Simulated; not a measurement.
# Au (Fm-3m) as a conductor: channels at the Fermi level, part 2 of 2

Wanted: the ballistic conductance of Au (Fm-3m) along low-index directions, as a figure of merit for narrow wires.

unnamed code; plane-wave DFT, PBEsol, PAW files; ballistic transport by layer matching (Landauer), zero bias.

So far, lead conductance per cell (G₀): step 3 (current along the normal of (100)) 0.949.

**5. Current along the normal of (111)**

The cell is set up so that its first two vectors span the (111) plane. A perfect crystal passes every channel, so the count of right-moving states at the Fermi level is the result.

System of this step: Au. The structure is cubic, space group Fm-3m (No. 225). Conventional cell: a = 4.070 Å, b = 4.070 Å, c = 4.070 Å, α = 90.00°, β = 90.00°, γ = 90.00°. Au has 12 Au at 2.88 Å nearest. built on the (1 1 1) plane.

Contents of input.yaml:

```yaml
crystal:
  lattice:
    - [2.8779245994, 0.0, 0.0]
    - [-1.4389622997, 2.4923558133, 0.0]
    - [0.0, 0.0, 7.0494467868]
  atoms:
    - { symbol: Au, position: [0.0, 0.0, 0.0] }
    - { symbol: Au, position: [0.3333333333, 0.6666666667, 0.3333333333] }
    - { symbol: Au, position: [0.6666666667, 0.3333333333, 0.6666666667] }
hamiltonian:
  xc: pbesol
scf:
  occupations: { method: fermi_dirac, width: 0.1 }
kpoints:
  mp_grid: { grid: [16, 16, 6] }
output:
  transmission:
    leads: [[0, 0]]
    kmesh: [34, 34]
    e_range: [-0.27, 0.27]
    de: 0.036
```

On the command line:

```bash
$ dft run input.yaml --threads 2 --pin off --max-ram 4096MiB --backend cpu --events-out ev --progress --plain --runs-dir out
```

Numbers of over 12 decimals in the logs are rounded to 6 here.

The log of the run:

```text
[...]
Crystal: 3 atoms, lattice volume = 50.564 Å³
Basis set: ecut = 420 eV, 995 PW (Γ)
Bands: 35, of which v1, the nominal top of the filled ones, is band 29 counted from 1 (28 counted from 0)
Symmetry: 36 space group operations
[...]
k-points: 162 of 1536
[...]
SCF iter   1: F=—  HF=-39021.314262 eV  |F-HF|=—  |Δ(HF+E_count)|=         —  Δρ=6.37e-3  dr2=1.90e-2  ethr=1.77e-3  ⟨swp⟩=5.5  Hψ=19359  notcnv=0  defer=39
[...]
SCF iter   6: F=-39021.310000 eV  HF=-39021.310000 eV  |F-HF|=1.53e-10  |Δ(HF+E_count)|=   8.13e-9  Δρ=3.09e-6  dr2=4.40e-9  ethr=1.75e-10  ⟨swp⟩=5.6  Hψ=13602  notcnv=0
SCF 1 converged in 6 iterations: F = -39021.310000 eV  dr2 = 4.40e-9
[...]
transmission: 108 of 1026 steps passed
transmission: 207 of 1026 steps passed
[...]
transmission: 1026 of 1026 steps passed
SCF converged after 6 iterations
Free energy (F): -39021.310000 eV
[...]
Internal energy: -39021.281534 eV  (E = F + TS)
E sigma→0 (E₀):  -39021.295767 eV
Entropy (-TS):   -0.028466 eV (-9.489 meV/atom)
Fermi energy:    20.756313 eV
[...]
--- Band table (eV; the first three rows and the last of 162) ---
  k-point 0: bands = [... 25 lower, 17.5801, 18.2034, 18.2034, 18.2034, 18.2034, 28.6675, 28.6675, 35.1561, ... 2 higher]
  k-point 1: bands = [... 25 lower, 17.7848, 17.8830, 17.8830, 18.5110, 18.5110, 26.5528, 30.8679, 35.0339, ... 2 higher]
  k-point 2: bands = [... 25 lower, 17.6354, 17.6354, 18.7316, 18.7316, 18.9966, 24.7450, 33.0172, 34.7208, ... 2 higher]
  k-point 161: bands = [... 25 lower, 18.6775, 18.8318, 23.4837, 23.4837, 24.3690, 25.0580, 25.0580, 25.6115, ... 2 higher]
--- Transmission ---
  basis      : 61 plane waves across, 9 finite elements along
  points     : 114, standing for a mesh of 34 x 34
[...]
crystal 0  : Au3, at the sites [0, 0], period 7.0494 Å: whole cells are its period
[...]
filled         : 22.6 meV under the level at which it is neutral
    channels       : 7.811419e-1 a spin
[...]
slowest decay  : 0.0515 /Å at (0.0588, 0.0294)
```

It took 60 s on 2 threads of Intel Xeon Platinum 8488C (Sapphire Rapids), shared host; peak memory 0.51 GiB.

This step gave:

| Property | Result |
| --- | --- |
| free energy | -39021.3100 eV |
| energy at zero smearing | -39021.2958 eV |
| Fermi energy | 20.76 eV |
| cell area | 7.173 Å² |
| ballistic conductance of the lead | 8.45e14 S/m² |
| estimated errors of the lead's conductance | 0, 3.2, 0.1 % (band edges, k-mesh, distance from neutral) |
| lead conductance per cell | 0.7826 G₀ |

Per spin. The open channels, zone mean, lead by energy, zero at the Fermi level:

```tsv
energy (eV)	open channels, zone mean, lead
-0.270	0.771
-0.234	0.781
-0.198	0.781
-0.162	0.792
-0.126	0.792
-0.090	0.792
-0.054	0.781
-0.018	0.781
0.018	0.781
0.054	0.781
0.090	0.792
0.126	0.786
0.162	0.797
0.198	0.833
0.234	0.833
0.270	0.833
```

Open channels over k1 and k2. At -0.0180 eV from the Fermi level (the log's summary may quote the solved energy on the other side of it).

Ten even steps from '_' (0.00) to '@' (1.00), each cell a mean:
```
@@@@@@@@@@@@@@@@@@@@@@@@@@@@@@@@@@@@@@@@@@______________________**@@
@@@@@@@@@@@@@@@@@@@@@@@@@@@@@@@@@@@@@@@@@@________________________::
@@@@@@@@@@@@@@@@@@@@@@@@@@@@@@@@@@@@@@@@@@@@==______________________
@@@@@@@@@@@@@@@@@@@@@@@@@@@@@@@@@@@@@@@@@@@@@@##..__________________
@@@@@@@@@@@@@@@@@@@@@@@@@@@@@@@@@@@@@@@@@@@@@@@@@@==________________
@@@@@@@@@@@@@@@@@@@@@@@@@@@@@@@@@@@@@@@@@@@@@@@@@@@@%%..____________
@@@@@@@@@@@@@@@@@@@@@@@@@@@@@@@@@@@@@@@@@@@@@@@@@@@@@@@@++__________
@@@@@@@@@@@@@@@@@@@@@@@@@@@@@@@@@@@@@@@@@@@@@@@@@@@@@@@@@@%%::______
@@@@@@@@@@@@@@@@@@@@@@@@@@@@@@====@@@@@@@@@@@@@@@@@@@@@@@@@@@@++++++
@@@@@@@@@@@@@@@@@@@@@@@@@@@@__________##@@@@@@@@@@@@@@@@@@@@@@@@@@@@
@@@@@@@@@@@@@@@@@@@@@@@@@@@@**__________@@@@@@@@@@@@@@@@@@@@@@@@@@@@
@@@@@@@@@@@@@@@@@@@@@@@@@@@@@@--__________@@@@@@@@@@@@@@@@@@@@@@@@@@
@@@@@@@@@@@@@@@@@@@@@@@@@@@@@@@@####____##@@@@@@@@@@@@@@@@@@@@@@@@@@
@@______++@@@@@@@@@@@@@@@@@@@@@@@@@@@@@@@@@@@@@@@@@@@@@@@@@@@@@@@@@@
@@________::%%@@@@@@@@@@@@@@@@@@@@@@@@@@@@@@@@@@@@@@@@@@@@@@@@@@@@@@
@@____________++@@@@@@@@@@@@@@@@@@@@@@@@@@@@@@@@@@@@@@@@@@@@@@@@@@@@
@@______________..%%@@@@@@@@@@@@@@@@@@@@@@@@@@@@@@@@@@@@@@@@@@@@@@@@
@@__________________==@@@@@@@@@@@@@@@@@@@@@@@@@@@@@@@@@@@@@@@@@@@@@@
@@____________________..##@@@@@@@@@@@@@@@@@@@@@@@@@@@@@@@@@@@@@@@@@@
@@________________________==@@@@@@@@@@@@@@@@@@@@@@@@@@@@@@@@@@@@@@@@
@@@@::______________________@@@@@@@@@@@@@@@@@@@@@@@@@@@@@@@@@@@@@@@@
@@@@@@**********************@@@@@@@@@@@@@@@@@@@@@@@@@@@@@@@@@@@@@@@@
```
Columns: k1 (b1) from -0.5 to 0.471; rows upwards: k2 (b2) from -0.5 to 0.471.

K parallel (0, 0); listed up to 1.5 Å⁻¹. Im kz of the slowest decaying states against energy, zero at the Fermi level:

```tsv
energy (eV)	decay 1 (Å⁻¹)	decay 2 (Å⁻¹)	decay 3 (Å⁻¹)	decay 4 (Å⁻¹)
-0.270	0.130	0.564	0.875	0.937
-0.234	0.132	0.569	0.876	0.939
-0.198	0.134	0.573	0.877	0.942
-0.162	0.136	0.577	0.878	0.944
-0.126	0.138	0.581	0.879	0.947
-0.090	0.139	0.585	0.880	0.949
-0.054	0.141	0.589	0.881	0.952
-0.018	0.142	0.592	0.882	0.954
0.018	0.144	0.596	0.882	0.956
0.054	0.145	0.600	0.883	0.958
0.090	0.146	0.603	0.884	0.961
0.126	0.147	0.607	0.885	0.963
0.162	0.149	0.610	0.886	0.965
0.198	0.150	0.614	0.887	0.967
0.234	0.151	0.617	0.887	0.969
0.270	0.152	0.620	0.888	0.971
```

The ballistic conductance of the lead is 8.5e14 S/m², 8.5 % under the 9.2e14 S/m² of the last finished run.

**6. Current along the normal of (210)**

The cell is set up so that its first two vectors span the (210) plane. A perfect crystal passes every channel, so the count of right-moving states at the Fermi level is the result.

This run holds the same structure in another cell (a 2.878 → 4.985 Å, b 2.878 → 4.070 Å, c 7.049 → 2.878 Å, β 90.0 → 106.8°, γ 120.0 → 65.9°).

Contents of input.yaml:

```yaml
crystal:
  lattice:
    - [4.9847116266, 0.0, 0.0]
    - [1.6615705422, 3.7153846817, 0.0]
    - [-0.8307852711, 0.3715384682, 2.7302390005]
  atoms:
    - { symbol: Au, position: [0.0, 0.0, 0.0] }
    - { symbol: Au, position: [0.6666666667, 0.6666666667, 0.3333333333] }
    - { symbol: Au, position: [0.3333333333, 0.3333333333, 0.6666666667] }
hamiltonian:
  xc: pbesol
scf:
  occupations: { method: fermi_dirac, width: 0.1 }
kpoints:
  mp_grid: { grid: [9, 11, 14] }
output:
  transmission:
    leads: [[0, 0]]
    kmesh: [20, 22]
    e_range: [-0.27, 0.27]
    de: 0.036
```

The log of the run:

```text
Warning: crystal.symmetry: narrowed to the stabiliser of the k-point mesh — unitary ops 24 → 6; excluded 18 operations that carry a point of the 9×11×14 mesh (shift [0, 0, 0]) off the mesh (the run samples exactly the mesh kpoints.mp_grid names, as under crystal.symmetry.detect: false, and its converged state has the mesh's symmetry, not the crystal's; ε∞, the Born charges and the force constants of a linear response (`dielectric:` by the response, `phonons.method: dfpt`) are averaged over those of the crystal's operations that the state keeps within a tolerance, where `mesh_tensors`, `unaveraged_element` or `gamma_mean_max_change_ev_ang2` stands beside them; [rest of the remark cut]
[...]
Crystal: 3 atoms, lattice volume = 50.564 Å³
Basis set: ecut = 420 eV, 989 PW (Γ)
Bands: 35, of which v1, the nominal top of the filled ones, is band 29 counted from 1 (28 counted from 0)
Symmetry: 6 space group operations
k-points: 694 of 1386
[...]
SCF iter   1: F=—  HF=-39021.313848 eV  |F-HF|=—  |Δ(HF+E_count)|=         —  Δρ=6.41e-3  dr2=1.92e-2  ethr=1.77e-3  ⟨swp⟩=5.5  Hψ=82675  notcnv=0  defer=182
[...]
SCF iter   6: F=-39021.309481 eV  HF=-39021.309481 eV  |F-HF|=1.38e-10  |Δ(HF+E_count)|=   4.09e-9  Δρ=2.85e-6  dr2=3.68e-9  ethr=1.75e-10  ⟨swp⟩=5.5  Hψ=57489  notcnv=0
SCF 1 converged in 6 iterations: F = -39021.309481 eV  dr2 = 3.68e-9
[...]
transmission: 92 of 888 steps passed
transmission: 180 of 888 steps passed
[...]
transmission: 888 of 888 steps passed
SCF converged after 6 iterations
Free energy (F): -39021.309481 eV
[...]
Internal energy: -39021.281293 eV  (E = F + TS)
E sigma→0 (E₀):  -39021.295387 eV
Entropy (-TS):   -0.028188 eV (-9.396 meV/atom)
Fermi energy:    20.760814 eV
[...]
--- Band table (eV; the first three rows and the last of 694) ---
  k-point 0: bands = [... 25 lower, 17.5801, 18.3506, 18.3506, 23.1821, 23.1821, 27.2196, 27.2196, 27.9487, ... 2 higher]
  k-point 1: bands = [... 25 lower, 17.5958, 18.3663, 18.5699, 22.8967, 23.7387, 26.7903, 27.8213, 27.9334, ... 2 higher]
  k-point 2: bands = [... 25 lower, 17.6583, 18.5302, 18.8942, 22.7954, 24.5295, 26.6235, 27.8362, 27.8983, ... 2 higher]
  k-point 693: bands = [... 25 lower, 18.4621, 18.6643, 18.7547, 19.0433, 21.6284, 27.2539, 30.5424, 31.0817, ... 2 higher]
--- Transmission ---
  basis      : 165 plane waves across, 4 finite elements along
  points     : 222, standing for a mesh of 20 x 22
[...]
crystal 0  : Au3, at the sites [0, 0], period 2.7302 Å: whole cells are its period
[...]
filled         : 15.6 meV under the level at which it is neutral
    channels       : 2.197727e0 a spin
[...]
```

Wall time 6.6 min (2 threads); peak memory 1 GiB; 13 min of CPU time.

This step gave:

- free energy: -39021.3095 eV
- energy at zero smearing: -39021.2954 eV
- cell area: 18.52 Å²
- ballistic conductance of the lead: 9.18e14 S/m²
- estimated errors of the lead's conductance: 0, 2.8, 0.1 % (band edges, k-mesh, distance from neutral)
- lead conductance per cell: 2.195 G₀

Per spin. Table of open channels, zone mean, lead by energy, zero at the Fermi level:

```tsv
energy (eV)	open channels, zone mean, lead
-0.270	2.14
-0.234	2.16
-0.198	2.17
-0.162	2.16
-0.126	2.17
-0.090	2.18
-0.054	2.18
-0.018	2.20
0.018	2.20
0.054	2.21
0.090	2.22
0.126	2.22
0.162	2.21
0.198	2.22
0.234	2.21
0.270	2.23
```

Open channels over k1 and k2. At -0.0180 eV from the Fermi level (the log's summary may quote the solved energy on the other side of it).

Values, 12 rows by 16 columns, each cell a mean:
```
2.09 2.45 2.78 3.00 3.00 2.78 2.18 2.00 2.45 2.67 3.00 3.00 3.00 3.00 2.67 2.45
2.93 3.00 3.00 3.00 3.00 3.00 2.95 2.91 2.02 1.73 1.73 1.29 1.80 2.09 2.64 3.00
3.00 3.00 3.00 3.00 3.00 2.89 2.73 1.64 1.15 1.00 1.00 1.00 1.09 1.89 2.82 3.00
3.00 3.00 3.00 2.85 2.71 2.16 2.00 1.20 1.00 1.00 1.00 1.00 1.35 2.00 2.16 2.71
2.36 2.36 2.36 2.07 2.00 2.00 2.00 1.20 1.00 1.00 1.05 1.53 2.00 2.00 2.00 2.00
2.00 2.00 2.00 2.00 2.00 2.00 2.00 1.20 1.00 1.22 1.82 2.00 2.00 2.00 2.00 2.00
2.00 2.00 2.00 2.00 2.00 1.82 1.22 1.00 1.00 1.40 2.00 2.00 2.00 2.00 2.00 2.00
2.80 2.22 2.00 2.00 1.53 1.05 1.00 1.00 1.00 1.40 2.00 2.00 2.36 2.58 2.91 2.91
3.00 2.93 2.49 1.84 1.00 1.00 1.00 1.00 1.00 1.51 2.27 2.71 3.00 3.00 3.00 3.00
3.00 3.00 2.56 1.84 1.15 1.07 1.18 1.18 1.87 2.67 3.00 3.00 3.00 3.00 3.00 3.00
2.47 2.91 2.75 2.64 2.56 2.42 2.64 2.56 2.51 2.36 2.69 2.98 3.00 3.00 2.95 2.91
2.00 2.00 2.60 3.00 3.00 3.00 2.67 2.09 2.00 2.00 2.33 2.91 3.00 3.00 2.40 2.00
```
Columns: k1 (b1) from -0.5 to 0.45; rows upwards: k2 (b2) from -0.5 to 0.455.

K parallel (0, 0); listed up to 1.5 Å⁻¹. Im kz of the slowest decaying states against energy, zero at the Fermi level:

```tsv
energy (eV)	decay 1 (Å⁻¹)	decay 2 (Å⁻¹)	decay 3 (Å⁻¹)	decay 4 (Å⁻¹)
-0.270	0.193	0.464	0.539	0.553
-0.234	0.193	0.468	0.541	0.552
-0.198	0.193	0.472	0.543	0.552
-0.162	0.193	0.476	0.544	0.551
-0.126	0.192	0.480	0.546	0.550
-0.090	0.192	0.483	0.548	0.550
-0.054	0.191	0.487	0.549	0.549
-0.018	0.190	0.490	0.548	0.551
0.018	0.189	0.494	0.547	0.552
0.054	0.188	0.497	0.546	0.554
0.090	0.186	0.500	0.545	0.555
0.126	0.185	0.503	0.543	0.557
0.162	0.183	0.506	0.542	0.558
0.198	0.181	0.509	0.541	0.560
0.234	0.179	0.512	0.540	0.561
0.270	0.176	0.515	0.538	0.562
```

The ballistic conductance of the lead is 9.2e14 S/m², 8.6 % over the 8.5e14 S/m² of the last finished run.

**7. Figures of merit**

This step: plane-wave DFT, PBEsol, PAW files; ballistic transport by layer matching (Landauer), zero bias; Drude sums at 300 K from the states by energy.

This step gave:

* neutral level: -0.05605 eV from the run's Fermi level
* DOS at the Fermi level: 0.2821 states/eV a cell
* DOS at the Fermi level per atom: 0.2821 states/eV an atom
* plasma energies: 8.967, 8.967, 8.967 eV
* r.m.s. Fermi speed: 1355919 m/s
* resistivity × relaxation time, principal values: 6.09e-22, 6.09e-22, 6.09e-22 Ω m s
* resistivity × relaxation time: 6.09e-22 Ω m s

Conductivity over relaxation time, 300 K, Cartesian axes of the cell (S/(m s)):

```
1643329999999999934464                      0                      0
                     0 1643329999999999934464                      0
                     0                      0 1643329999999999934464
```

Table of density of states, thermal kernel of 300 K by energy, zero at the neutral level; read off at these points:

```tsv
energy (eV)	density of states, thermal kernel of 300 K (states/eV a cell)
-1.50	0.290
-1.35	0.284
-1.20	0.284
-1.05	0.286
-0.95	0.286
-0.80	0.285
-0.65	0.285
-0.50	0.284
-0.35	0.284
-0.20	0.283
-0.05	0.282
0.00	0.282
0.05	0.282
0.20	0.281
0.35	0.280
0.50	0.279
0.65	0.279
0.80	0.279
0.90	0.281
0.95	0.281
1.05	0.279
1.20	0.276
1.35	0.272
1.50	0.268
```

The squared plasma energy, xx = yy = zz by chemical potential, zero at the neutral level:

```tsv
chemical potential (eV)	squared plasma energy, xx = yy = zz (eV²)
-1.50	46.4
-1.35	50.4
-1.20	54.3
-1.05	58.3
-0.95	60.8
-0.80	64.4
-0.65	67.8
-0.50	71.0
-0.35	74.0
-0.20	76.9
-0.05	79.6
0.00	80.4
0.05	81.2
0.20	83.7
0.35	85.9
0.50	87.9
0.65	89.8
0.80	91.5
0.95	93.0
1.05	93.8
1.20	94.8
1.35	95.5
1.50	95.9
```

The last column is rho x lambda for a spherical Fermi surface alone. Sharvin, by row:

```tsv
run	G per area (S/m²)	0.75 / (G per area) (Ω m²)
hkl100	8.87e14	8.45e-16
hkl110	9.24e14	8.12e-16
hkl111	8.45e14	8.87e-16
hkl210	9.18e14	8.17e-16
```

**8. Current along the normal of (111), with changed settings**

A repeat with a changed input, to see how far the result depends on it.

This step: plane-wave DFT, PBEsol, PAW files; ballistic transport by layer matching (Landauer), zero bias; changed: kpoints.mp_grid.grid = [11, 11, 4], scf.occupations.method = "methfessel_paxton", scf.occupations.width = 0.001.

Contents of input.yaml:

```yaml
crystal:
  lattice:
    - [2.8779245994, 0.0, 0.0]
    - [-1.4389622997, 2.4923558133, 0.0]
    - [0.0, 0.0, 7.0494467868]
  atoms:
    - { symbol: Au, position: [0.0, 0.0, 0.0] }
    - { symbol: Au, position: [0.3333333333, 0.6666666667, 0.3333333333] }
    - { symbol: Au, position: [0.6666666667, 0.3333333333, 0.6666666667] }
hamiltonian:
  xc: pbesol
scf:
  occupations: { method: methfessel_paxton, width: 0.001 }
kpoints:
  mp_grid: { grid: [11, 11, 4] }
output:
  transmission:
    leads: [[0, 0]]
    kmesh: [34, 34]
    e_range: [-0.27, 0.27]
    de: 0.036
```

The log of the run:

```text
[...]
Crystal: 3 atoms, lattice volume = 50.564 Å³
Basis set: ecut = 420 eV, 995 PW (Γ)
Bands: 35, of which v1, the nominal top of the filled ones, is band 29 counted from 1 (28 counted from 0)
Symmetry: 36 space group operations
[...]
k-points: 58 of 484
[...]
SCF iter   1: F=—  HF=-39021.303762 eV  |F-HF|=—  |Δ(HF+E_count)|=         —  Δρ=6.46e-3  dr2=1.93e-2  ethr=1.77e-3  ⟨swp⟩=5.3  Hψ=7121  notcnv=0
[...]
SCF iter   5: F=-39021.299370 eV  HF=-39021.299370 eV  |F-HF|=4.43e-9  |Δ(HF+E_count)|=   9.48e-8  S|Δr|=    0.00e0  Δρ=9.84e-6  dr2=4.05e-8  ethr=1.75e-10  ⟨swp⟩=5.7  Hψ=4869  notcnv=0
SCF 1 converged in 5 iterations: F = -39021.299370 eV  dr2 = 4.05e-8
[...]
transmission: 108 of 1026 steps passed
transmission: 207 of 1026 steps passed
[...]
transmission: 1026 of 1026 steps passed
SCF converged after 5 iterations
Stability not checked: this state was not tested for a lower state beside it, because cold or Methfessel-Paxton smearing, or corrected tetrahedra, fill the levels in a way that the test cannot read (fill_not_monotonic; see scf.lower_state_search)
Free energy (F): -39021.299370 eV
[...]
Internal energy: -39021.299366 eV  (E = F + TS)
E sigma→0 (E₀):  -39021.299369 eV
Entropy (-TS):   -0.000004 eV (-0.001 meV/atom)
Fermi energy:    20.723227 eV
[...]
--- Band table (eV; the first three rows and the last of 58) ---
  k-point 0: bands = [... 25 lower, 17.5791, 18.2030, 18.2030, 18.2030, 18.2030, 28.6676, 28.6676, 35.1580, ... 2 higher]
  k-point 1: bands = [... 25 lower, 17.7443, 17.7443, 18.4004, 18.6358, 18.6358, 25.5877, 31.9566, 34.8535, ... 2 higher]
  k-point 2: bands = [... 25 lower, 17.5231, 17.5231, 18.8114, 18.8114, 19.6630, 23.8843, 34.6140, 34.9646, ... 2 higher]
  k-point 57: bands = [... 25 lower, 18.7772, 18.7772, 23.6769, 23.6769, 23.7833, 23.8941, 26.0406, 26.0406, ... 2 higher]
--- Transmission ---
  basis      : 61 plane waves across, 9 finite elements along
  points     : 114, standing for a mesh of 34 x 34
[...]
crystal 0  : Au3, at the sites [0, 0], period 7.0494 Å: whole cells are its period
[...]
filled         : 55.7 meV under the level at which it is neutral
    channels       : 7.811419e-1 a spin
[...]
slowest decay  : 0.0428 /Å at (0.0588, 0.0294)
```

Run time: 59 s. Hardware: 2 threads; peak memory 0.4 GiB; 68 s of CPU time.

Residual by cycle:

cycle, log10 residual and a bar from the least value:
```
        1       -1.7 ##############################
        2       -2.6 #########################
        3       -4.1 #################
        4       -6.0 #######
        5       -7.4
```

The run finished with changed settings (kpoints.mp_grid.grid = [11, 11, 4], scf.occupations.method = "methfessel_paxton" and scf.occupations.width = 0.001); it serves as a test.

Side by side:

```tsv
quantity	this run	sound run	difference
free energy (eV)	-39021.30	-39021.31	0.0106
energy at zero smearing (eV)	-39021.30	-39021.30	-0.00360
Fermi energy (eV)	20.723	20.756	-0.0331
ballistic conductance of the lead (S/m²)	8.456e14	8.454e14	2.2e11
lead conductance per cell (G₀)	0.78282	0.78261	2.0e-4
```

**9. Results**

| Property | Result |
| --- | --- |
| Sharvin conductance along the normal of (100) | 8.9e14 S/m² |
| Sharvin conductance along the normal of (110) | 9.2e14 S/m² |
| Sharvin conductance along the normal of (111) | 8.5e14 S/m² |
| Sharvin conductance along the normal of (210) | 9.2e14 S/m² |
| DOS at the Fermi level per atom | 0.282 states/eV an atom |
| r.m.s. Fermi speed | 1.4e6 m/s |
| resistivity × relaxation time | 6.1e-22 Ω m s |

Au (Fm-3m) conducts ballistically at 0.85 to 0.92×10¹⁵ S/m², near copper's free-electron value, G0 k_F²/4π = 1.14×10¹⁵ S/m² for k_F = 1.36 Å⁻¹. The mean over these directions is 0.89×10¹⁵ S/m²; for a spherical Fermi surface 3/(4 G/A) would give ρλ = 8.4×10⁻¹⁶ Ω m², and narrow wires want a small ρλ. The best direction conducts 9.3 % more than the worst, well beyond the error estimate of up to 3.5 % for each. With the measured resistivity, 2.271 µΩ cm at 300 K (CRC Handbook of Chemistry and Physics, 84th ed., 2003, Electrical Resistivity of Pure Metals), ρτ gives a relaxation time of 27 fs and a mean free path near 36 nm. A ballistic conductance counts channels; it says nothing of how often electrons scatter. Spin-orbit coupling is left out, which matters for Au.

[Logs are printed without paths, hosts, clocks, repeated set-up lines and the standing remarks that a program may print on its own settings, such as how far it seeks lower states.]

[Hosts, paths, dates, database ids (printed as entryN), source tags and the programs' standing remarks are cut or masked in the printed files.]
